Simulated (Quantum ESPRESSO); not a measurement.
## Collinear magnetic orders of NaNiO2 with Quantum ESPRESSO

A self-consistent run ends on one state, which hangs on the start. Several orders of NaNiO2 are started in Quantum ESPRESSO and their energies compared.

Program: Quantum ESPRESSO 7.5. Level of theory: PBE with U = 3.6 eV on Ni d (ortho-atomic projectors); plane waves with GBRV 1.5 PBE potentials, no spin-orbit coupling. Results are calculated unless marked as measured.

**Measured values to reproduce.**

“Ordering and Spin Waves in NaNiO2 : A Stacked Quantum Ferromagnet” (2004, arxiv:cond-mat/0409727) reports for NaNiO2, monoclinic Jahn-Teller distorted layered structure, by neutron diffraction (30 g polycrystalline, solid-state synthesis in O2): moment (ordered moment per Ni, approximate) about 1 μB [only stated as consistent with modelling of very weak magnetic Bragg peaks; no refined …].

## Step 1: The structure

It takes space group C2/m (No. 12, monoclinic). The conventional cell has a = 5.330 Å, b = 2.860 Å, c = 5.590 Å, α = 90.00°, β = 110.50°, γ = 90.00°. Nearest to Na lie 6 O at 2.29 to 2.34 Å. Nearest to Ni lie 6 O at 1.95 to 2.17 Å. Nearest to O lie 3 Ni at 1.95 to 2.17 Å and 3 Na at 2.29 to 2.34 Å. Farther neighbours and most contacts between anions are not listed.

The cell comes from the Crystallography Open Database.

## Step 2: Run 1, typed as ferro +

The signs are those of the starting moments on the seeded atoms, the atoms that are given a moment.

The input, pw.in:

```
&CONTROL
  calculation = 'scf'
  prefix = 'pwscf'
  outdir = './tmp'
  pseudo_dir = './pseudo'
  disk_io = 'nowf'
/
&SYSTEM
  ibrav = 0
  celldm(1) = 8
  nat = 4
  ntyp = 3
  ecutwfc = 40
  ecutrho = 280
  nbnd = 29
  occupations = 'smearing'
  smearing = 'fd'
  degauss = 0.00999582
  nspin = 2
  starting_magnetization(1) = 0
  starting_magnetization(2) = 0.1111
  starting_magnetization(3) = 0
/
&ELECTRONS
  conv_thr = 8d-09
  electron_maxstep = 150
  mixing_beta = 0.3
/
ATOMIC_SPECIES
Na     22.9898 na_pbe_v1.5.uspp.F.UPF
Ni     58.6934 ni_pbe_v1.4.uspp.F.UPF
O      15.9990 o_pbe_v1.2.uspp.F.UPF
CELL_PARAMETERS alat
   0.6295150152660   -0.3377885447769    0.0000000000000
   0.6295150152660    0.3377885447769    0.0000000000000
  -0.4624299811257    0.0000000000000    1.2368251669807
ATOMIC_POSITIONS crystal
Na      0.5000000000    0.5000000000    0.5000000000
Ni      0.0000000000    0.0000000000    0.0000000000
O       0.2780000000    0.2780000000    0.7950000000
O       0.7220000000    0.7220000000    0.2050000000
K_POINTS automatic
8 8 4 0 0 0
HUBBARD {ortho-atomic}
U Ni-3d 3.6000
```

Command:

```console
> OMP_NUM_THREADS=1 mpirun -n 4 pw.x -nk 4 -in pw.in > pw.out
```

The log of the run:

```text
Program PWSCF v.7.5 starts

     Message from routine setup:
     using ibrav=0 with symmetry is DISCOURAGED, use correct ibrav instead

     K-points division:     npool     =       4
     Subspace diagonalization in iterative solution of the eigenvalue problem:

     G-vector sticks info
     --------------------
     sticks:   dense  smooth     PW     G-vecs:    dense   smooth      PW
     Sum         613     343    117                21345     9199    1841

     Using Slab Decomposition

     bravais-lattice index     =            0
     lattice parameter (alat)  =       8.0000  a.u.
     unit-cell volume          =     269.3142 (a.u.)^3
     number of atoms/cell      =            4
     number of atomic types    =            3
     number of electrons       =        39.00
     number of Kohn-Sham states=           29
     kinetic-energy cutoff     =      40.0000  Ry
     charge density cutoff     =     280.0000  Ry
     scf convergence threshold =      8.0E-09
     mixing beta               =       0.3000
     number of iterations used =            8  plain     mixing
     Exchange-correlation= SLA  PW   PBE  PBE
                           (   1   4   3   4   0   0   0)
     Hubbard projectors: ortho-atomic
     Hubbard parameters of DFT+U (Dudarev formulation) in eV:
     U(Ni-3d) =  3.6000

     Internal variables: lda_plus_u =T, lda_plus_u_kind = 0

     Internal variables: orbital_resolved =F, hub_pot_fix =F, apply_U = F

     celldm(1)=   8.000000  celldm(2)=   0.000000  celldm(3)=   0.000000
     celldm(4)=   0.000000  celldm(5)=   0.000000  celldm(6)=   0.000000

     crystal axes: (cart. coord. in units of alat)
               a(1) = (   0.629515  -0.337789   0.000000 )
               a(2) = (   0.629515   0.337789   0.000000 )
               a(3) = (  -0.462430   0.000000   1.236825 )

     reciprocal axes: (cart. coord. in units 2 pi/alat)
               b(1) = (  0.794262 -1.480216  0.296962 )
               b(2) = (  0.794262  1.480216  0.296962 )
               b(3) = ( -0.000000  0.000000  0.808522 )

     PseudoPot. # 1 for Na read from file:
     na_pbe_v1.5.uspp.F.UPF
     Pseudo is Ultrasoft, Zval =  9.0
     Generated by new atomic code, or converted to UPF format
     Using radial grid of  819 points,  5 beta functions with:
                l(1) =   0
                l(2) =   0
                l(3) =   1
                l(4) =   1
                l(5) =   2
     Q(r) pseudized with  8 coefficients,  rinner =    1.250   1.250   1.250
                                                       1.250   1.250

     PseudoPot. # 2 for Ni read from file:
     ni_pbe_v1.4.uspp.F.UPF
     Pseudo is Ultrasoft + core correction, Zval = 18.0
     Generated by new atomic code, or converted to UPF format
     Using radial grid of  865 points,  6 beta functions with:
                l(1) =   0
                l(2) =   0
                l(3) =   1
                l(4) =   1
                l(5) =   2
                l(6) =   2
     Q(r) pseudized with 10 coefficients,  rinner =    0.980   0.980   0.980
                                                       0.980   0.980

     PseudoPot. # 3 for O  read from file:
     o_pbe_v1.2.uspp.F.UPF
     Pseudo is Ultrasoft + core correction, Zval =  6.0
     Generated by new atomic code, or converted to UPF format
     Using radial grid of  737 points,  5 beta functions with:
                l(1) =   0
                l(2) =   0
                l(3) =   1
                l(4) =   1
                l(5) =   2
     Q(r) pseudized with  8 coefficients,  rinner =    0.900   0.900   0.900
                                                       0.900   0.900

     atomic species   valence    mass     pseudopotential
     Na                9.00    22.98980     Na( 1.00)
     Ni               18.00    58.69340     Ni( 1.00)
     O                 6.00    15.99900     O ( 1.00)

     Starting magnetic structure
     atomic species   magnetization
     Na              0.000
     Ni              0.111
     O               0.000

      4 Sym. Ops., with inversion, found

   Cartesian axes

     site n.     atom                  positions (alat units)
         1        Na     tau(   1) = (   0.3983000   0.0000000   0.6184126  )
         2        Ni     tau(   2) = (   0.0000000   0.0000000   0.0000000  )
         3        O      tau(   3) = (  -0.0176215  -0.0000000   0.9832760  )
         4        O      tau(   4) = (   0.8142215  -0.0000000   0.2535492  )

     number of k points=    78  Fermi-Dirac smearing, width (Ry)=  0.0100
                       cart. coord. in units 2pi/alat
        k(    1) = (   0.0000000   0.0000000   0.0000000), wk =   0.0039062
        k(    2) = (   0.0000000   0.0000000   0.2021304), wk =   0.0078125
        k(    3) = (   0.0000000   0.0000000  -0.4042609), wk =   0.0039062
        k(    4) = (   0.0992828   0.1850270   0.0371203), wk =   0.0156250
        k(    5) = (   0.0992828   0.1850270   0.2392507), wk =   0.0156250
        [... 73 further k-points ...]

     Dense  grid:    21345 G-vectors     FFT dimensions: (  32,  32,  60)

     Smooth grid:     9199 G-vectors     FFT dimensions: (  24,  24,  45)

     Check: negative core charge=   -0.000009
     Generating pointlists ...
     new r_m :   0.2232 (alat units)  1.7858 (a.u.) for type    1
     new r_m :   0.1902 (alat units)  1.5212 (a.u.) for type    2
     new r_m :   0.1902 (alat units)  1.5212 (a.u.) for type    3

     Initial potential from superposition of free atoms

     starting charge      36.9937, renormalised to      39.0000

     STARTING HUBBARD OCCUPATIONS:

     =================== HUBBARD OCCUPATIONS ===================
     ------------------------ ATOM    2 ------------------------
     Tr[ns(  2)] (up, down, total) =   5.00000  3.00000  8.00000
     Atomic magnetic moment for atom   2 =   2.00000
     [... lines left out ...]
     Number of occupied Hubbard levels =    8.0000

     Atomic wfc used for Hubbard projectors are orthogonalized

     Starting wfcs are   26 randomized atomic wfcs +    3 random wfcs

     Self-consistent Calculation

     iteration #  1     ecut=    40.00 Ry     beta= 0.30
     Davidson diagonalization with overlap
     ethr =  1.00E-02,  avg # of iterations =  5.3

     =================== HUBBARD OCCUPATIONS ===================
     ------------------------ ATOM    2 ------------------------
     Tr[ns(  2)] (up, down, total) =   4.50662  1.43855  5.94517
     Atomic magnetic moment for atom   2 =   3.06807
     [... lines left out ...]
     Number of occupied Hubbard levels =    5.9452

     total energy              =    -500.07137205 Ry
     estimated scf accuracy    <      11.40834462 Ry

     total magnetization       =     3.20 Bohr mag/cell
     absolute magnetization    =     3.24 Bohr mag/cell

     iteration #  2     ecut=    40.00 Ry     beta= 0.30
     Davidson diagonalization with overlap
     ethr =  1.00E-02,  avg # of iterations =  2.5

     total energy              =    -502.20652145 Ry
     estimated scf accuracy    <       7.78400316 Ry

     total magnetization       =     0.57 Bohr mag/cell
     absolute magnetization    =     0.58 Bohr mag/cell

     iteration #  3     ecut=    40.00 Ry     beta= 0.30
     Davidson diagonalization with overlap
     ethr =  1.00E-02,  avg # of iterations =  2.0

     total energy              =    -503.00663657 Ry
     estimated scf accuracy    <       0.42059204 Ry

     total magnetization       =     2.42 Bohr mag/cell
     absolute magnetization    =     2.43 Bohr mag/cell

     [... further iterations left out ...]

     iteration # 15     ecut=    40.00 Ry     beta= 0.30
     Davidson diagonalization with overlap
     ethr =  1.91E-09,  avg # of iterations =  2.0

     total energy              =    -503.14801118 Ry
     estimated scf accuracy    <       0.00000017 Ry

     total magnetization       =     1.00 Bohr mag/cell
     absolute magnetization    =     1.14 Bohr mag/cell

     iteration # 16     ecut=    40.00 Ry     beta= 0.30
     Davidson diagonalization with overlap
     ethr =  4.30E-10,  avg # of iterations =  1.5

     total energy              =    -503.14801187 Ry
     estimated scf accuracy    <       0.00000004 Ry

     total magnetization       =     1.00 Bohr mag/cell
     absolute magnetization    =     1.14 Bohr mag/cell

     iteration # 17     ecut=    40.00 Ry     beta= 0.30
     Davidson diagonalization with overlap
     ethr =  1.12E-10,  avg # of iterations =  2.0

     total energy              =    -503.14801223 Ry
     estimated scf accuracy    <       0.00000001 Ry

     total magnetization       =     1.00 Bohr mag/cell
     absolute magnetization    =     1.14 Bohr mag/cell

     iteration # 18     ecut=    40.00 Ry     beta= 0.30
     Davidson diagonalization with overlap
     ethr =  2.77E-11,  avg # of iterations =  1.4

     Magnetic moment per site  (integrated on atomic sphere of radius R)
     atom   1 (R=0.223)  charge=  7.9745  magn=  0.0023
     atom   2 (R=0.190)  charge= 15.2812  magn=  0.9083
     atom   3 (R=0.190)  charge=  5.3245  magn=  0.0284
     atom   4 (R=0.190)  charge=  5.3245  magn=  0.0284

     End of self-consistent calculation

     =================== HUBBARD OCCUPATIONS ===================
     ------------------------ ATOM    2 ------------------------
     Tr[ns(  2)] (up, down, total) =   4.56365  3.64124  8.20489
     Atomic magnetic moment for atom   2 =   0.92241
     [... lines left out ...]
     Number of occupied Hubbard levels =    8.2049

     Number of k-points >= 100: set verbosity='high' to print the bands.

     the Fermi energy is     8.9948 ev

!    total energy              =    -503.14801251 Ry
     estimated scf accuracy    <          1.6E-09 Ry
     smearing contrib. (-TS)   =      -0.00217347 Ry
     internal energy E=F+TS    =    -503.14583905 Ry

     The total energy is F=E-TS. E is the sum of the following terms:
     one-electron contribution =    -345.41254439 Ry
     hartree contribution      =     191.56330622 Ry
     xc contribution           =     -64.52613600 Ry
     ewald contribution        =    -284.86759724 Ry
     Hubbard energy            =       0.09713236 Ry

     total magnetization       =     1.00 Bohr mag/cell
     absolute magnetization    =     1.14 Bohr mag/cell

     convergence has been achieved in  18 iterations

=------------------------------------------------------------------------------=
   JOB DONE.
=------------------------------------------------------------------------------=
```

Elapsed: 41 s, on 4 MPI ranks of Arm Neoverse V1, shared host; peak memory 0.4 GiB.

Spin moment in the atom's sphere by atom:

```
atom  spin moment in the atom's sphere (μB)
 Na1                                  0.002
 Ni2                                  0.908
  O3                                  0.028
  O4                                  0.028
```

This step gave:

* smearing term TS: 0.02957 eV
* magnetization: 1 μB
* absolute magnetization: 1.137 μB
* final state: ferromagnetic

Spin density in the ac plane of the conventional cell at fractional y = 0.000, with atoms of Na and Ni and O within 0.2 Å of it.

Values in e/Å³, 15 rows by 15 columns, each cell a mean:
```
2.5 1.1 0.1 0.0 0.0 0.0 0.0 0.0 0.0 0.0 0.0 0.0 0.0 0.1 1.0
0.3 0.1 0.0 0.1 0.1 0.0 0.0 0.0 0.0 0.0 0.0 0.0 0.0 0.1 0.1
0.0 0.0 0.0 0.2 0.1 0.0 0.0 0.0 0.0 0.0 0.0 0.0 0.0 0.0 0.0
0.0 0.0 0.0 0.0 0.1 0.1 0.0 0.0 0.0 0.0 0.0 0.0 0.0 0.0 0.0
0.0 0.0 0.0 0.0 0.0 0.0 0.0 0.0 0.0 0.0 0.0 0.0 0.0 0.0 0.0
0.0 0.0 0.0 0.0 0.0 0.0 0.0 0.0 0.0 0.0 0.0 0.0 0.0 0.0 0.0
0.0 0.0 0.0 0.0 0.0 0.0 0.0 0.0 0.0 0.0 0.0 0.0 0.0 0.0 0.0
0.0 0.0 0.0 0.0 0.0 0.0 0.0 0.0 0.0 0.0 0.0 0.0 0.0 0.0 0.0
0.0 0.0 0.0 0.0 0.0 0.0 0.0 0.0 0.0 0.0 0.0 0.0 0.0 0.0 0.0
0.0 0.0 0.0 0.0 0.0 0.0 0.0 0.0 0.0 0.0 0.0 0.0 0.0 0.0 0.0
0.0 0.0 0.0 0.0 0.0 0.0 0.0 0.0 0.0 0.0 0.1 0.0 0.0 0.0 0.0
0.0 0.0 0.0 0.0 0.0 0.0 0.0 0.0 0.0 0.0 0.1 0.1 0.1 0.0 0.0
0.0 0.0 0.0 0.0 0.0 0.0 0.0 0.0 0.0 0.0 0.0 0.2 0.1 0.0 0.1
0.5 0.3 0.0 0.0 0.0 0.0 0.0 0.0 0.0 0.0 0.0 0.0 0.0 0.1 0.9
2.6 0.6 0.1 0.0 0.0 0.0 0.0 0.0 0.0 0.0 0.0 0.0 0.0 0.4 2.7
```
Columns run along a (5.3 Å), rows up along c (5.6 Å), edges of the conventional cell, whose origin can differ from the input's. Atoms in or near the plane, at fractional coordinates: Na at (0.50, 0.50), Ni at (0.00, 0.00), O at (0.28, 0.80), O at (0.72, 0.20).

Valence density in the ac plane of the conventional cell at fractional y = 0.000, with atoms of Na and Ni and O within 0.2 Å of it. It is the smooth field of the valence electrons, not physical close to the nuclei.

Values in e/Å³, 15 rows by 15 columns, each cell a mean:
```
25  5  1  0  1  1  0  0  0  0  0  0  1  6 27
 3  1  1  2  3  3  1  0  0  0  0  0  0  2  5
 0  0  1  5  7  4  1  0  0  0  0  0  0  0  1
 0  0  2  5  6  3  1  0  0  0  0  0  0  0  0
 0  0  1  2  2  1  0  0  0  0  0  0  0  0  0
 0  0  0  0  0  0  0  1  2  1  0  0  0  0  0
 0  0  0  0  0  0  2 14 13  2  0  0  0  0  0
 0  0  0  0  0  1  8 28 15  1  0  0  0  0  0
 0  0  0  0  0  1  4  7  2  0  0  0  0  0  0
 0  0  0  0  0  0  0  0  0  0  1  1  1  0  0
 0  0  0  0  0  0  0  0  0  1  3  4  2  1  0
 0  0  0  0  0  0  0  0  0  2  6  7  3  1  0
 1  1  0  0  0  0  0  0  1  3  5  5  2  0  0
14  8  1  0  0  0  0  0  1  1  2  1  1  1  4
37 16  1  0  0  0  0  0  0  0  0  0  0  3 24
```
Columns run along a (5.3 Å), rows up along c (5.6 Å), edges of the conventional cell, whose origin can differ from the input's. Atoms in or near the plane, at fractional coordinates: Na at (0.50, 0.50), Ni at (0.00, 0.00), O at (0.28, 0.80), O at (0.72, 0.20).

(Continued in part 2 of 3.)

[Logs and program files are shortened in this print: banners, set-up blocks, solver, clock and traceback lines can be left out without a mark of their own.]

[Logs are printed without paths, hosts, clocks, repeated set-up lines and the standing remarks that a program may print on its own settings, such as how far it seeks lower states.]

[Hosts, paths, dates, database ids (printed as entryN), source tags and the programs' standing remarks are cut or masked in the printed files.]

[Where a cell is said to come from a database of computed structures, the database is the Materials Project.]
